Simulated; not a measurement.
# Charge state +2 of Al_N in AlN (F-43m), part 2 of 2

How does the lattice of AlN (F-43m) respond to Al_N at charge +2, and which states lie at the filling edge? The model is a cell of 54 host atoms with 1 N taken out and 1 Al put in.

Plane-wave PAW DFT, r2SCAN; relaxation and single points of a defect supercell at fixed charge in a uniform background.

So far: The structure; Relaxing the atoms, r2SCAN.

## 3. Single point

Level of this step: plane-wave PAW DFT, r2SCAN; single point of a charged defect supercell on the structure relaxed with r2SCAN; PAW set soft_1.

The relaxed structure is kept and the sampling changed to a 2×2×2 shifted mesh. This run also reports how far each state near the gap is spread.

The sampling is now a 2×2×2 shifted mesh.

qp2.point/input.yaml

```yaml
crystal:
  checkpoint: "../qp2.relax.run"
  host: checkpoint
total_charge: 2
basis:
  ecutwfc: 500
  xc_grid: 2
hamiltonian:
  xc: r2scan
  pseudopotentials: { kind: paw, paw: { folder: soft_1 } }
kpoints:
  mp_grid: { grid: [2, 2, 2], shift: [0.5, 0.5, 0.5] }
scf:
  occupations: { method: fermi_dirac, width: 0.01 }
  max_iter: 80
output:
  forces: true
  eigenvalues: true
  charged_corrections:
    epsilon: 4.64
    static_epsilon: 8.51
    defect_position: [0.416667, 0.416667, 0.416667]
  eigenstates: { localisation: true }
  populations: true
  band_densities: [{ bands: [v1, v1] }, { bands: [c1, c1] }]
  write_density: true
  write_potential: true
  volumetric_format: npy
  elf: true
checkpoint:
  read: "../qp2.relax.run"
  write: "../qp2.point.run"
  compress: false
  write_wavefunctions: false
  write_every: 100000
```

Started as:

```console
> dft run input.yaml --threads 4 --pin off --max-ram 7536MiB --backend cpu --events-out ev --progress --plain --runs-dir out
```

Numbers of over 12 decimals in the logs are rounded to 6 here.

What it wrote:

```text
[...]
crystal.checkpoint: the structure is that of <dir>, a `relax` run, at its step 24: its result, under r2scan at a charge of 2 e; 54 atoms read, 0 with a starting moment; crystal.structure_sha256 for this input is
[...]
Crystal: 54 atoms, lattice volume = 563.102 Å³
Basis set: ecut = 500 eV, 14331 PW (Γ), exchange–correlation on 144×144×144 points (8 copies of the dense FFT grid, shifted against one another)
Bands: 160, of which v1, the nominal top of the filled ones, is band 106 counted from 1 (105 counted from 0)
Symmetry: 1 space group operations
[...]
k-points: 4 of 8 (time reversal used)
[...]
Stability of the state it starts from, as read at its close in the unpolarized treatment: not read negative (Ritz values of 1 − χ₀K, real part plus size of imaginary part, from 1.0 to 1.7, by its mixing steps under no symmetry)
[...]
SCF iter   8: F=-25230.961125 eV  HF=-25230.961125 eV  |F-HF|=4.14e-9  |Δ(HF+E_count)|=   3.39e-9  Δρ=1.55e-6  dr2=1.36e-8  dr2_τ=1.73e-9  ethr=4.72e-11  ⟨swp⟩=14.0  Hψ=4064  notcnv=0
SCF 1 converged in 8 iterations: F = -25230.961125 eV  dr2 = 1.36e-8
[...]
SCF converged after 8 iterations
Free energy (F): -25230.961125 eV
[...]
Internal energy: -25230.961125 eV  (E = F + TS)
E sigma→0 (E₀):  -25230.961125 eV
Entropy (-TS):   -0.000000 eV (-0.000 meV/atom)
Fermi energy:    10.240598 eV
[...]
--- Forces (eV/Å), atoms counted from 1 ---
  atom   1  Al     0.04369690     0.04624377     0.05229893
  atom   2  N     -0.02053656    -0.01681731    -0.06661568
  [... 13 atoms left out ...]
  atom  16  N     -0.07781074    -0.04234558     0.01678280
  [... 7 atoms left out ...]
  atom  24  N     -0.04878145     0.08035442    -0.06953529
  [... 2 atoms left out ...]
  atom  27  Al    -0.07398384    -0.07185604     0.07831794
  atom  28  Al    -0.07163366    -0.07119477     0.22389479
  atom  29  Al    -0.01559301    -0.02088985     0.08406276
  [... 2 atoms left out ...]
  atom  32  N      0.06814535    -0.10501750    -0.08997581
  atom  33  Al    -0.04033868     0.00005813    -0.18782937
  [... 6 atoms left out ...]
  atom  40  N     -0.04141841    -0.08014007     0.01640210
  [... 3 atoms left out ...]
  atom  44  N     -0.10465553     0.06754604    -0.09178063
  atom  45  Al    -0.00350214    -0.04240290    -0.19088808
  [... 9 atoms left out ...]
  max |Σ_I F_I| component: 1.11e-2 eV/Å
--- Charged-cell corrections in eV (Makov–Payne, q = +2.000 e, ε = 4.640 of the electrons, 8.510 with the ions) ---
[...]
E_corr1          = +2.170906  (monopole, q²α_M/2εL)
  F Makov-Payne    = n/a  (the rows are of the electrons' constant alone; dft place-levels tells what screens the charge)
[...]
--- Band table (eV) ---
[...]
[... further k-points left out ...]
--- Löwdin populations: 54 sites ---
  site symbol       q [e]
     0     Al      1.8616
     1      N      6.0276
  [... 13 atoms left out ...]
    15      N      6.0206
  [... 7 atoms left out ...]
    23      N      6.0023
  [... 2 atoms left out ...]
    26     Al      2.0736
    27     Al      2.4422
    28     Al      2.1491
  [... 2 atoms left out ...]
    31      N      5.9567
    32     Al      2.0746
  [... 6 atoms left out ...]
    39      N      6.0207
  [... 3 atoms left out ...]
    43      N      5.9569
    44     Al      2.0728
  [... 9 atoms left out ...]
  spilling = 0.008406 (of n_electrons = 212.000000)
--- Band densities, each state counted as filled ---
  window                                       electrons  max residual (eV)  cut levels
  bands: [v1, v1]                               2.000000             2.9e-9           0
  bands: [c1, c1]                               2.000000             1.4e-4           0
```

Elapsed: 1.8 min, on 4 threads of AMD EPYC 7571, shared host; peak memory 2.5 GiB.

In the SCF lines HF is the Harris–Foulkes energy and dr2 the Hartree energy of the density residual, in eV; the loop may stop once dr2 is under the threshold and the program's other checks hold. Hψ counts applications of the Hamiltonian.

Under r2SCAN at a 2×2×2 shifted mesh the largest force component on this structure is 0.22 eV/Å, so it isn't at rest in these settings.

States next to the filling edge at the first k-point, on the run's own zero (eigenstates.tsv). The participation number counts the atoms that a state is spread over, of 54; bands count from 0.

```
spin  band  energy (eV)  occupation  participation  largest share on  share
both   100        6.452        2.00           25.0                N6   0.10
both   101        6.492        2.00           22.2               N12   0.10
both   102        6.612        2.00           27.1              Al28   0.08
both   103        6.724        2.00           24.6                N4   0.10
both   104        6.731        2.00           18.4               N18   0.12
both   105       10.027        2.00           12.4              Al27   0.15
both   106       10.982        0.00           13.3              Al45   0.14
both   107       11.087        0.00           13.7              Al29   0.15
both   108       11.601        0.00           34.9              Al29   0.07
both   109       11.709        0.00           37.0              Al27   0.08
both   110       11.945        0.00           41.1              Al27   0.06
```

Under r2SCAN at the first k-point of a 2×2×2 shifted mesh, the highest filled state is spread over 12 of 54 atoms, and the lowest empty one, 0.96 eV above it, is spread over 13 of 54 atoms.

Valence electrons by atom (Löwdin), nearest atoms first, with the excess over far atoms of the same element, which can also hold differences between inequivalent host sites (the log counts sites from 0):

```
atom  distance from the centre (Å)  electrons  excess
Al28                          1.77      2.442   0.582
Al45                          1.92      2.073   0.212
Al33                          1.92      2.075   0.214
Al29                          1.98      2.149   0.288
Al27                          2.15      2.074   0.213
 N44                          2.96      5.957  -0.078
 N32                          2.97      5.957  -0.078
 N40                          3.09      6.021  -0.014
```

Smooth density of the highest filled band in the ab plane at fractional z = 0.417, through the centre, with atoms of N and Al within 0.45 Å of it.

Values in units of 1e-2 Å⁻³, 13 rows by 16 columns, each cell a mean:
```
0.0 0.0 0.0 0.0 0.1 0.4 0.7 0.4 0.1 0.0 0.0 0.1 0.1 0.1 0.1 0.0
0.0 0.0 0.0 0.0 0.0 0.4 1.2 0.6 0.2 0.0 0.0 0.0 0.0 0.0 0.1 0.1
0.4 0.3 0.1 0.0 0.1 0.7 2.5 2.1 0.3 0.1 0.0 0.1 0.1 0.0 0.1 0.2
0.3 0.4 0.3 0.1 0.1 0.8 5.3 2.9 0.2 0.0 0.0 0.1 0.1 0.0 0.0 0.1
0.0 0.0 0.1 0.1 0.5 0.9 0.9 0.7 0.2 0.1 0.0 0.0 0.0 0.0 0.0 0.0
0.1 0.0 0.1 0.2 0.5 2.6 4.6 2.8 0.8 0.1 0.1 0.0 0.1 0.1 0.0 0.0
0.5 1.4 0.2 0.6 0.8 0.7 2.8 4.8 3.6 1.0 0.5 1.1 0.9 0.6 0.2 0.2
2.0 3.2 2.0 0.6 2.4 2.3 0.8 2.0 4.7 3.6 0.7 5.3 3.7 2.1 0.8 0.7
0.7 0.4 0.5 0.3 1.2 3.8 3.0 0.8 1.5 2.7 0.8 0.7 1.2 0.4 0.5 0.4
0.1 0.1 0.0 0.1 0.2 0.8 2.1 1.4 0.4 0.4 0.4 0.1 0.1 0.1 0.0 0.1
0.0 0.0 0.0 0.0 0.1 0.4 0.7 0.4 0.3 0.1 0.1 0.1 0.1 0.0 0.0 0.0
0.0 0.1 0.0 0.0 0.0 0.3 2.8 2.5 0.2 0.0 0.0 0.3 0.4 0.1 0.0 0.0
0.0 0.1 0.0 0.0 0.1 0.7 2.1 1.1 0.3 0.1 0.0 0.2 0.5 0.1 0.0 0.0
```
Columns run along a (9.3 Å), rows up along b (9.3 Å). Atoms in or near the plane, at fractional coordinates: N at (0.08, 0.08), N at (0.08, 0.41), N at (0.08, 0.75), N at (0.41, 0.08), Al at (0.32, 0.67), N at (0.42, 0.75), N at (0.75, 0.08), Al at (0.67, 0.32), N at (0.75, 0.42), N at (0.75, 0.75).

Smooth density of the lowest empty band in the ab plane at fractional z = 0.417, through the centre, with atoms of N and Al within 0.45 Å of it.

Ten steps, logarithmic in the rise over the least value, from '0' (0.01 × 1e-2 Å⁻³) to '9' (9.49 × 1e-2 Å⁻³), each cell a mean:
```
21000011234431000000355543
32000011233321000000134555
53100001244321000000023455
65200000135432100000002345
67432101136642100011000134
45775311256642100011100012
14997411247863100011110000
13686323334553100000000000
11232356554322100000000000
10013578877643100000000000
11014678998765310111110000
13313678887766531332221111
44642577776566652465543233
66873367764257764478664334
56675257765468875357554434
44345236776678985334323333
22112224677778986422211222
11001112356777886421100111
00000111224566665222100000
00000012344234542465310000
11110001257631211699510000
01110001137862001699521100
00110011346643101354764310
00010012345631111112566532
```
Columns run along a (9.3 Å), rows up along b (9.3 Å). Atoms in or near the plane, at fractional coordinates: N at (0.08, 0.08), N at (0.08, 0.41), N at (0.08, 0.75), N at (0.41, 0.08), Al at (0.32, 0.67), N at (0.42, 0.75), N at (0.75, 0.08), Al at (0.67, 0.32), N at (0.75, 0.42), N at (0.75, 0.75).

Electrostatic potential energy in the ab plane at fractional z = 0.417, through the centre, with atoms of N and Al within 0.45 Å of it. With pseudopotentials it is smooth inside the atoms' cores, unlike the true potential.

Ten even steps from '0' (-40 eV) to '9' (12 eV), each cell a mean:
```
67999866668999866678999766
67899986667999986668999876
77899998778999998778999998
87899999977899999877999999
52379999841379999732599999
60027877850038989820069999
74015766673126877762048777
77657768867668766677568766
67899867877899866668999766
67899986666899986667999976
77899998777899998778999998
77899999999999999877999999
52489999999999999731489999
50038999999999888830059999
73016878999999766762037777
77557766789999767777668766
67899766679999868877899766
67899866668999976766899876
77899987678999998767899998
87899999878999999877999999
52379999842599999732699999
50028989830059989720169989
73016877861027877851048777
77657866677457766677568766
```
Columns run along a (9.3 Å; values clipped at the 3rd and 97th percentile), rows up along b (9.3 Å). Atoms in or near the plane, at fractional coordinates: N at (0.08, 0.08), N at (0.08, 0.41), N at (0.08, 0.75), N at (0.41, 0.08), Al at (0.32, 0.67), N at (0.42, 0.75), N at (0.75, 0.08), Al at (0.67, 0.32), N at (0.75, 0.42), N at (0.75, 0.75).

From the caveats of place-levels on the r2SCAN run of this state at a 2×2×2 shifted mesh, each cut to its opening words:

- charge +2: it parts from the run at its places by a charge that spreads by about 1.9 Å along one vector (1.3 Å or more is wide), by its potential at epsilon 4.64, taken [...]
- charge +2: its alignment with the host at atomic sites is doubtful: the mean over the far sites moves by -0.1359 eV from their farther parts to their nearer, more than [...]
- charge +2: its sublattices stand up to 0.0053 Å off the host's, which by the two runs' forces adds about -0.01 eV to its energy against the host's, and moves the band [...]

## 4. Results

```yaml
charge: +2
total_moment: none, the run has no spin polarisation
energy_gained_in_the_first_finished_relaxation_of_this_state_as_set_up: 13.92 eV, from the randomly displaced start
largest_displacement_from_the_ideal_sites: 1.77 Å
neighbours_of_al28: N 1.87, N 1.87, N 1.87, Al 2.27, Al 2.40, Al 2.40, Al 2.42, Al 2.42 Å
move_of_al28_off_its_site: 1.77 Å
highest_filled_state_at_the_first_k_point: spread over 12 of 54 atoms
lowest_empty_state_at_the_first_k_point: 0.96 eV above it, spread over 13 of 54 atoms
```

What this shows: At charge +2 the cell relaxes by 13.92 eV from its start (a figure that depends in part on that start) in its first finished relaxation; after the last one (r2SCAN) atoms stand up to 1.77 Å from the ideal sites; at the first k-point the highest filled state is spread over 12 of 54 atoms and the lowest empty one lies 0.96 eV above it. place-levels (r2SCAN) holds charge +2 at 0 μB, and puts (+2/+1) at 3.09 eV (no change of the lowest state) above the valence top, with a gap of 3.92 eV. The energy fell by 13.919 eV from the randomly displaced start; against the sites as typed, Al28 ends farthest off, by 1.77 Å, once the mean shift is taken out. Al28 ends 1.77 Å from where it was put, so the defect's name tells the start alone. Against a neutral run at the same places, place-levels reads the difference in charge as wide (1.95 Å where it is widest against the cell, wide from 1.31 Å); the carrier so read can be that of either run. Limits: r2SCAN makes the gap too small and tends to spread out bound carriers; force components of up to 0.22 eV/Å remain in a run at the final settings.

[Logs are printed without paths, hosts, clocks, repeated set-up lines and the standing remarks that a program may print on its own settings, such as how far it seeks lower states.]

[Hosts, paths, dates, database ids (printed as entryN), source tags and the programs' standing remarks are cut or masked in the printed files.]

[A defect's name tells the site on which it was built; relaxed atoms can leave that site.]

[For some hosts the program warned that the k-mesh of the response run may be too coarse for force constants and the static dielectric constant; such warnings are not shown here.]
